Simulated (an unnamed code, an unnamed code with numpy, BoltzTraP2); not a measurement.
## ZnCdSeS: |S| of electrons against n = N_ionised, fitted and tested on a withheld row

System: ZnCdSeS, 1 Zn, 1 Cd, 1 Se and 1 S in the cell, space group P3m1. Cell as run: a = 4.011, b = 4.011, c = 6.722 Å, angles 90.0, 90.0, 120.0°, 4 atoms. From the study “ZnCdSeS: polar coupling, polarons and model mobilities”.

Method: DFT PBEsol, scalar-relativistic, plane waves, PAW (unnamed code). Settings shared by all rows: cutoff 420 eV. The relaxation-time mobilities include in-scattering, computed again from the inputs after a first pass without it. The continuum model cannot tell whether a carrier traps itself on a few atoms, as holes do in many halides and oxides. Two models stand side by side: the polaron model dresses the carrier and counts polar modes alone, while the relaxation-time model keeps the bare mass and adds acoustic and impurity scattering, so their mobilities need not agree. Hellwarth's formula also reads low where kT is well under the phonon energy, by about 3kT/2ħω. These are closed-form models on parabolic, isotropic bands, good for trends.

Parabolic valleys; elastic rates added, polar scattering with in-scattering (Rode's ladder).

The table, with one value held back:

```csv
n = N_ionised (cm⁻³),|S| of electrons (μV/K)
1.000e15,759
1.000e16,565
1.000e17,?
1.000e18,215
1.000e19,77
1.000e20,20
```

Choose a law, fit it, and give the withheld |S| of electrons (n = N_ionised = 1.000e17 cm⁻³).

**Law.** For a non-degenerate semiconductor the Seebeck coefficient moves by (k/e) ln 10 = 198 μV/K for each decade of carriers, a straight line in log10 n. Only rows with |S| over 200 μV/K (a picked bound, near the onset of degeneracy) and past any maximum of |S| are used. In symbols, S = c0 + c1 log10 n, with |S| of electrons in μV/K.

**Fit.** Least squares on 3 rows: the means are 16.3333 for log10 n and 513 for the value; the sums about the means are Sxx = 4.66667 and Sxy = -842. So c1 = Sxy/Sxx = -180.43 and c0 = 513 − c1 × 16.3333 = 3460.

```csv
n = N_ionised (cm⁻³),log10 n,computed,fit,computed − fit
1.000e15,15,759,753.5,5.5
1.000e16,16,565,573.1,-8.1
1.000e18,18,215,212.3,2.7
```

The slope is -180 μV/K a decade, 91 % of the non-degenerate 198.

**Prediction.** At n = N_ionised = 1.000e17 cm⁻³, log10 n = 17, so the law predicts 392.7 μV/K. The computed value is 383 μV/K, 9.7 below the prediction (2.5 % of it). The row lies between fitted rows, so this is an interpolation.

Wall times in the study that this comes from, which may hold more runs than are used here (PBEsol, ZnCdSeS, 4 atoms), all on 2 threads of Intel Xeon 6975P-C (Granite Rapids), shared host:

| program | run | k-mesh | cutoff | dense mesh | runs | wall time |
| --- | --- | --- | --- | --- | --- | --- |
| unnamed code | SCF | 6×6×4 | 420 eV | – | 1 | 1.9 s |
| unnamed code | cell relaxation | 12×12×6 | 420 eV | – | 2 | 26 to 45 s each |
| unnamed code | SCF, dense-mesh levels and bands, from a saved state | 12×12×6 | 420 eV | 18×18×10 | 1 | 22 s |
| unnamed code | SCF and states at listed k-points, from a saved state | 12×12×6 | 420 eV | – | 1 | 11 s |
| BoltzTraP2 | BoltzTraP2 interpolation and integration | – | – | 18×18×10 | 1 | 3.7 s |
| unnamed code | relaxation of atoms and states at listed k-points | 9×9×4 | 420 eV | – | 6 | 12 to 28 s each |
| unnamed code | SCF | 9×9×4 | 420 eV | – | 2 | 3 to 8.3 s each |
| unnamed code | relaxation of atoms | 9×9×4 | 420 eV | – | 1 | 31 s |
| unnamed code | DFPT phonons | 12×12×6 | 420 eV | – | 1 | 6.1 min |

[Launcher and loader lines and one remark on files are left out of these logs.]

[Logs are printed without paths, hosts, clocks, repeated set-up lines and the standing remarks that a program may print on its own settings, such as how far it seeks lower states.]

[Hosts, paths, dates, database ids (printed as entryN), source tags and the programs' standing remarks are cut or masked in the printed files.]
